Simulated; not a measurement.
# The substitutional impurity Mn_B in BP (F-43m) at charge −2, part 2 of 2

Aim: the structure, spin and electronic states of Mn_B in BP (F-43m) with charge −2. The model is a cell of 54 host atoms with 1 B taken out and 1 Mn put in.

Plane-wave PAW DFT, r2SCAN; relaxation and single points of a defect supercell at fixed charge in a uniform background.

So far: The starting structure; Relaxation, r2SCAN.

**3. Levels and charges at this geometry**

Level of this step: plane-wave PAW DFT, r2SCAN; single point of a charged defect supercell on the structure relaxed with r2SCAN; PAW set soft_1.

This run also reports how far each state near the gap is spread.

qm2.point/input.yaml

```yaml
crystal:
  checkpoint: "../qm2.relax.run"
  host: checkpoint
total_charge: -2
basis:
  ecutwfc: 500
  xc_grid: 2
hamiltonian:
  xc: r2scan
  pseudopotentials: { kind: paw, paw: { folder: soft_1 } }
kpoints:
  mp_grid: { grid: [2, 2, 2], shift: [0.5, 0.5, 0.5] }
scf:
  occupations: { method: fixed }
  max_iter: 80
output:
  forces: true
  eigenvalues: true
  charged_corrections:
    epsilon: 9.31
    static_epsilon: 9.42
    defect_position: [0.666667, 0.333333, 0.666667]
  eigenstates: { localisation: true }
  populations: true
  band_densities: [{ bands: [v1, v1] }, { bands: [c1, c1] }]
  write_density: true
  write_potential: true
  volumetric_format: npy
  elf: true
checkpoint:
  read: "../qm2.relax.run"
  write: "../qm2.point.run"
  compress: false
  write_wavefunctions: false
  write_every: 100000
```

Run with:

```bash
$ dft run input.yaml --threads 4 --pin off --max-ram 7536MiB --backend cpu --events-out ev --progress --plain --runs-dir out
```

Numbers of over 12 decimals in the logs are rounded to 6 here.

Output:

```text
[...]
crystal.checkpoint: the structure is that of <dir>, a `relax` run, at its step 5: its result, under r2scan at a charge of -2 e; 54 atoms read, 0 with a starting moment; crystal.structure_sha256 for this input is
[...]
Crystal: 54 atoms, lattice volume = 630.129 Å³
Basis set: ecut = 500 eV, 16049 PW (Γ), exchange–correlation on 144×144×144 points (8 copies of the dense FFT grid, shifted against one another)
Bands: 169, of which v1, the nominal top of the filled ones, is band 115 counted from 1 (114 counted from 0)
Symmetry: 1 space group operations
[...]
k-points: 4 of 8 (time reversal used)
[...]
Stability of the state it starts from, as read at its close in the unpolarized treatment: not read negative (Ritz values of 1 − χ₀K, real part plus size of imaginary part, from 0.93 to 0.98, by its mixing steps under no symmetry)
[...]
SCF iter   1: F=—  HF=-28473.041903 eV  |F-HF|=—  |Δ(HF+E_count)|=         —  Δρ=4.45e-7  dr2=1.32e-9  dr2_τ=2.55e-11  ethr=1.80e-12  ⟨swp⟩=3.0  Hψ=1597  notcnv=0
[...]
SCF iter   2: F=-28473.041903 eV  HF=-28473.041903 eV  |F-HF|=2.96e-9  |Δ(HF+E_count)|=  5.57e-10  Δρ=6.93e-7  dr2=3.82e-9  dr2_τ=5.34e-11  ethr=1.00e-12  ⟨swp⟩=9.0  Hψ=3035  notcnv=0
SCF 1 converged in 2 iterations: F = -28473.041903 eV  dr2 = 3.82e-9
[...]
SCF converged after 2 iterations
Free energy (F): -28473.041903 eV
[...]
Internal energy: -28473.041903 eV  (E = F + TS)
E sigma→0 (E₀):  -28473.041903 eV
Fermi energy:    11.160804 eV
[...]
--- Forces (eV/Å), atoms counted from 1 ---
  atom   1  B     -0.00061486     0.00311469     0.00020127
  atom   2  P      0.00313606    -0.00519491     0.00107307
  [... 19 atoms left out ...]
  atom  22  P      0.00756038     0.00753836     0.00538915
  [... 1 atom left out ...]
  atom  24  P     -0.00926292    -0.00058506     0.00117361
  atom  25  B      0.00199098     0.00022096    -0.00155796
  [... 2 atoms left out ...]
  atom  28  P      0.00039323    -0.00312762    -0.00346951
  atom  29  B     -0.00581139     0.00075796    -0.00221902
  [... 5 atoms left out ...]
  atom  35  B      0.00177871     0.00114413    -0.00069762
  [... 4 atoms left out ...]
  atom  40  P      0.00366221    -0.00393000    -0.00327123
  atom  41  B     -0.00054531    -0.00190332     0.00163071
  [... 3 atoms left out ...]
  atom  45  B     -0.00057218     0.00211372    -0.00329023
  [... 1 atom left out ...]
  atom  47  Mn     0.00730178     0.00343311     0.00803293
  [... 7 atoms left out ...]
  max |Σ_I F_I| component: 6.34e-3 eV/Å
--- Charged-cell corrections in eV (Makov–Payne, q = -2.000 e, ε = 9.310 of the electrons, 9.420 with the ions) ---
[...]
E_corr1          = +1.042146  (monopole, q²α_M/2εL)
  F Makov-Payne    = n/a  (the rows are of the electrons' constant alone; dft place-levels tells what screens the charge)
[...]
--- Band table (eV) ---
[...]
[... further k-points left out ...]
--- Löwdin populations: 54 sites ---
  site symbol       q [e]
     0      B      3.6556
     1      P      4.3124
  [... 19 atoms left out ...]
    21      P      4.5298
  [... 1 atom left out ...]
    23      P      4.5538
    24      B      3.6891
  [... 2 atoms left out ...]
    27      P      4.5532
    28      B      3.6864
  [... 5 atoms left out ...]
    34      B      3.6891
  [... 4 atoms left out ...]
    39      P      4.5536
    40      B      3.6863
  [... 3 atoms left out ...]
    44      B      3.6864
  [... 1 atom left out ...]
    46     Mn     14.7505
  [... 7 atoms left out ...]
  spilling = 0.009576 (of n_electrons = 230.000000)
--- Band densities, each state counted as filled ---
  window                                       electrons  max residual (eV)  cut levels
  bands: [v1, v1]                               2.000000             3.0e-9           0
  bands: [c1, c1]                               2.000000             1.8e-4           1
```

Run time: 31 s. Hardware: 4 threads of Arm Neoverse V1, shared host; peak memory 2.7 GiB.

From eigenstates.tsv, first k-point; energies on the run's zero. The participation number counts the atoms that a state is spread over, of 54; bands count from 0.

```
spin  band  energy (eV)  occupation  participation  largest share on  share
both   109        8.369        2.00           32.7              Mn47   0.12
both   110        9.001        2.00           43.3              Mn47   0.08
both   111        9.002        2.00           43.3              Mn47   0.08
both   112        9.756        2.00            2.3              Mn47   0.65
both   113        9.757        2.00            2.3              Mn47   0.65
both   114       11.161        2.00           32.3              Mn47   0.12
both   115       11.327        0.00           50.0               P48   0.03
both   116       11.327        0.00           50.0               P48   0.03
both   117       11.484        0.00           25.4              Mn47   0.15
both   118       11.549        0.00           46.9              Mn47   0.05
both   119       11.550        0.00           47.0              Mn47   0.04
```

Under r2SCAN at the first k-point of a 2×2×2 shifted mesh, the highest filled state is spread over 32 of 54 atoms, and the lowest empty one, 0.17 eV above it, is spread over 50 of 54 atoms.

Valence electrons by atom (Löwdin), nearest atoms first, with the excess over far atoms of the same element, which can also hold differences between inequivalent host sites (the log counts sites from 0):

| atom | distance from the centre (Å) | electrons | excess |
| --- | --- | --- | --- |
| Mn47 | 0.07 | 14.750 | - |
| P22 | 2.02 | 4.530 | 0.210 |
| P24 | 2.09 | 4.554 | 0.234 |
| P28 | 2.10 | 4.553 | 0.233 |
| P40 | 2.10 | 4.554 | 0.234 |
| B29 | 3.22 | 3.686 | 0.028 |
| B41 | 3.22 | 3.686 | 0.028 |
| B45 | 3.22 | 3.686 | 0.028 |

Smooth density of the highest filled band in the ac plane at fractional y = 0.333, through the centre, with atoms of B and Mn within 0.45 Å of it.

Ten steps, logarithmic in the rise over the least value, from '_' (0.00 Å⁻³) to '@' (0.71 Å⁻³), each cell a mean:
```
____________________......____________________________
______________________________________________________
________________________........______________________
______________________....::::::......________________
______________________....::--::::::......____________
________________________..::--====++==::....__________
________________________..::--++**%%##==::....________
______________..____..____..--==**@@@@%%++::..________
....______....____..::..____..::--**%%%%**--..________
....______....______......____..::--++**++--....______
....______....________....______..::--====--::::..____
__________....____________..______..::------::::..____
..__________________________....____....::::::....__..
....__________________________......____........____..
::::..________________________........______________..
......__________________________....__________________
______________________________________________________
________......______________....______________________
________..::....__________..........__________________
________..::....____________......____________________
__________....________________________________________
______________________________________________________
__________________........____......__________________
__________________..::::....__......__________________
```
Columns run along a (9.6 Å), rows up along c (9.6 Å). Atoms in or near the plane, at fractional coordinates: B at (0.00, 0.00), B at (0.00, 0.33), B at (0.00, 0.67), B at (0.33, 0.00), B at (0.33, 0.33), B at (0.33, 0.66), B at (0.67, 0.00), B at (0.67, 0.33), Mn at (0.67, 0.67).

Smooth density of the lowest empty band in the ac plane at fractional y = 0.333, through the centre, with atoms of B and Mn within 0.45 Å of it.

Ten steps, logarithmic in the rise over the least value, from '0' (0.00 Å⁻³) to '9' (0.23 Å⁻³), each cell a mean:
```
122100122111100011122100011
122111111110000000011111111
011112210000001110000122210
000112210000001111110112210
000011111000011222221011111
211000112110012354332100112
332100012221001368743210012
233100011222100159973221001
122211011122100026985221001
112222111111111002465321001
111122210001111100123211000
000112210000111110011111000
100011111100111111100000001
110000112211001111110000011
110000112332100112221000011
111000011232100011222100011
211100000122110111122100012
221111000111111111111111111
111112210001112210000112111
000011210000112221000012110
000001110000011122110011111
210000111000000122221001122
331000121111000112332100123
232100122111100111232100011
```
Columns run along a (9.6 Å), rows up along c (9.6 Å). Atoms in or near the plane, at fractional coordinates: B at (0.00, 0.00), B at (0.00, 0.33), B at (0.00, 0.67), B at (0.33, 0.00), B at (0.33, 0.33), B at (0.33, 0.66), B at (0.67, 0.00), B at (0.67, 0.33), Mn at (0.67, 0.67).

ELF in the ac plane at fractional y = 0.333, through the centre, with atoms of B and Mn within 0.45 Å of it. It is the smooth field of the valence electrons, not physical close to the nuclei.

Ten even steps from '_' (0.04) to '@' (0.89), each cell a mean:
```
__--%%@@%%##@@@@++..--@@@@##**%%@@++..--%%@@%%##@@@@++
**++%%@@@@**##@@@@**==%%@@%%++**@@%%**++%%@@@@**##@@@@
##++++%%%%**==##%%##==++######**####**==++%%%%**++##%%
++--::--**########++::..--**%%%%%%##++::..--**########
**::____::**@@@@@@**::____::==****++==::____::**@@@@@@
##--..____==##@@@@##--____......::--::________--##@@@@
====--::..--++++======--::::....==**++::__....::++++==
__--##**++**##++____--**++++++::--##%%**::::==++**++..
..::%%@@%%##@@@@++__--%%%%######--==##**----####%%%%++
**==%%@@@@**##@@@@**++%%@@%%##%%##==----::==%%%%##%%@@
##++++##%%**++##%%##++**%%%%++++%%##--....--%%%%****%%
**==::--++########++--::==++****####++::..::**####****
**--____::**@@@@%%**::____--**%%@@%%++::____::++%%@@%%
%%==..____--##@@@@##--____..==##@@@@**--______--**%%@@
++++--....--++++======--::..--++++======--....--++++++
__--****==**##++____--##**++**##++____--##**++**##++__
__::%%@@%%##@@@@++..--%%@@%%##@@@@++..--%%@@%%##@@@@++
**==%%@@@@**##@@@@**==%%@@@@**##@@@@**++%%@@@@**##@@@@
##++**%%%%**++##%%##++++%%%%**==##%%##++++%%%%**++##%%
++--::--**########++::..--++####%%##++--::--**########
**::____::**@@@@%%++::____::**@@@@@@**::____::**@@@@@@
##--______==##@@@@##--..__..--##@@@@##==..____--##@@@@
====--....--++++====++==::::==++++--==++--::..--++++==
__--##**++**##++____==####++**%%++____--##**++**##++__
```
Columns run along a (9.6 Å), rows up along c (9.6 Å). Atoms in or near the plane, at fractional coordinates: B at (0.00, 0.00), B at (0.00, 0.33), B at (0.00, 0.67), B at (0.33, 0.00), B at (0.33, 0.33), B at (0.33, 0.66), B at (0.67, 0.00), B at (0.67, 0.33), Mn at (0.67, 0.67).

From the caveats of place-levels on the r2SCAN run of this state at a 2×2×2 shifted mesh, each cut to its opening words:

- charge −2: it parts from the run at its places by a charge that spreads by about 1.6 Å along one vector (1.4 Å or more is wide), by its potential at epsilon 9.31, taken [...]
- charge −2: a band-filling correction moves a carrier to the host's band edge, which changes its energy by -0.860 eV
- charge −2: its alignment with the host at atomic sites is doubtful: the mean over the far sites moves by +0.1459 eV from their farther parts to their nearer, more than [...]

**4. What came out**

```json
{
  "charge": "−2",
  "total moment": "none, the run has no spin polarisation",
  "energy gained in the first finished relaxation of this state as set up": "1.99 eV, from the randomly displaced start",
  "largest displacement from the ideal sites": "0.14 Å",
  "neighbours of Mn47": "P 2.08, P 2.08, P 2.08, P 2.09, B 3.18, B 3.18, B 3.18, B 3.23, B 3.23, B 3.23, B 3.23, B 3.23, B 3.23 Å",
  "move of Mn47 off its site": "0.07 Å",
  "highest filled state at the first k-point": "spread over 32 of 54 atoms",
  "lowest empty state at the first k-point": "0.17 eV above it, spread over 50 of 54 atoms"
}
```

**Reading.** At charge −2 the cell relaxes by 1.99 eV from its start (a figure that depends in part on that start) in its first finished relaxation; after the last one (r2SCAN) atoms stand up to 0.14 Å from the ideal sites; at the first k-point the highest filled state is spread over 32 of 54 atoms and the lowest empty one lies 0.17 eV above it. place-levels (r2SCAN) holds charge −2 at 0 μB (lowest), 2 μB (0.08 eV over the lowest) and 4 μB (0.11 eV over the lowest), and puts (−1/−2) at 1.41 eV (with band filling) (no change of the lowest state) above the valence top, with a gap of 1.41 eV. The energy fell by 1.987 eV from the randomly displaced start; against the sites as typed, P24 ends farthest off, by 0.14 Å, once the mean shift is taken out. Against a neutral run at the same places, place-levels reads the difference in charge as wide (1.64 Å where it is widest against the cell, wide from 1.36 Å); the carrier so read can be that of either run. Under r2SCAN at a 2×2×2 shifted mesh, the place-levels run that reads this state adds a band-filling term of -0.86 eV, which it does where it finds carriers beyond a band edge of the host. Limits: r2SCAN makes the gap too small and tends to spread out bound carriers.

[Logs are printed without paths, hosts, clocks, repeated set-up lines and the standing remarks that a program may print on its own settings, such as how far it seeks lower states.]

[Hosts, paths, dates, database ids (printed as entryN), source tags and the programs' standing remarks are cut or masked in the printed files.]

[A defect's name tells the site on which it was built; relaxed atoms can leave that site.]

[For some hosts the program warned that the k-mesh of the response run may be too coarse for force constants and the static dielectric constant; such warnings are not shown here.]
